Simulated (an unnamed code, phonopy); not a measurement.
# CaS (Oldhamite): B_T against temperature, fitted and tested on a withheld row

The database entry behind the starting cell differs from later determinations by our own check (0.1 to 0.3 % short, probably kX units), so it need not match the best structure at ambient conditions.

System: CaS (Oldhamite), 1 Ca and 1 S in the cell, space group Fm-3m. Cell as run: a = 4.092, b = 4.092, c = 4.092 Å, angles 60.0, 60.0, 60.0°, 2 atoms. From the study “Quasi-harmonic thermodynamics of CaS (Oldhamite, Fm-3m)”.

Method: DFT RPBE, scalar-relativistic, plane waves, PAW (unnamed code).

Phonopy-qha, vinet fit of F(V) at each temperature.

Computed values, one withheld:

| temperature (K) | B_T (GPa) |
| --- | --- |
| 100 | 50.07 |
| 150 | 49.47 |
| 200 | 48.80 |
| 250 | 48.11 |
| 300 | ? |
| 350 | 46.66 |
| 400 | 45.91 |
| 450 | 45.14 |
| 500 | 44.35 |
| 550 | 43.54 |
| 600 | 42.72 |
| 650 | 41.88 |
| 700 | 41.01 |
| 750 | 40.13 |

Choose a law, fit it, and give the withheld B_T (temperature = 300 K).

**Law.** Once most modes are excited, both the growth of the volume and the vibrations' own part of the curvature go almost in proportion to T, so B_T is close to a straight line. Only rows from 300 K up are used. In symbols, B_T = c0 + c1 τ, τ = T/100 K, with B_T in GPa.

**Fit.** Least squares on 9 rows: the means are 5.5 for τ and 43.4822 for the value; the sums about the means are Sxx = 15 and Sxy = -24.485. So c1 = Sxy/Sxx = -1.6323 and c0 = 43.4822 − c1 × 5.5 = 52.4601.

| temperature (K) | τ | computed | fit | computed − fit |
| --- | --- | --- | --- | --- |
| 350 | 3.5 | 46.66 | 46.747 | -0.087 |
| 400 | 4 | 45.91 | 45.931 | -0.021 |
| 450 | 4.5 | 45.14 | 45.115 | 0.025 |
| 500 | 5 | 44.35 | 44.299 | 0.051 |
| 550 | 5.5 | 43.54 | 43.482 | 0.058 |
| 600 | 6 | 42.72 | 42.666 | 0.054 |
| 650 | 6.5 | 41.88 | 41.850 | 0.030 |
| 700 | 7 | 41.01 | 41.034 | -0.024 |
| 750 | 7.5 | 40.13 | 40.218 | -0.088 |

The modulus falls by 1.63 GPa for each 100 K, 3.4 % of its value at 300 K.

**Prediction.** At temperature = 300 K, τ = 3, so the law predicts 47.563 GPa. The computed value is 47.39 GPa, 0.173 below the prediction (0.4 % of it). The row lies beyond the fitted rows, so this is an extrapolation. The miss is 3.2 times the rms residual of the fit, 0.054.

Wall times in the study that this comes from, which may hold more runs than are used here (unnamed code, RPBE, CaS, 2 atoms), all on 2 threads of Arm Neoverse V2, shared host:

| run | k-mesh | cutoff | q-mesh | runs | wall time |
| --- | --- | --- | --- | --- | --- |
| SCF | 6×6×6 | 420 eV | – | 1 | 0.4 s |
| cell relaxation | 8×8×8 | 420 eV | – | 2 | 1.3 to 2.7 s each |
| DFPT phonons and thermal expansion | 8×8×8 | 487.2 eV | 2×2×2 | 1 | 2.7 min |
| DFPT phonons and thermal expansion | 8×8×8 | 487.2 eV | 4×4×4 | 1 | 15 min |

[Hosts, paths, dates, database ids (printed as entryN), source tags and the programs' standing remarks are cut or masked in the printed files.]

[A step with changed settings may run another functional than the one named; its input shows which.]

[Pressures of single members of a volume series are the stress at the run's cutoff; with an incomplete basis they can lie off −dE/dV of the same runs, and they are not shown converged.]
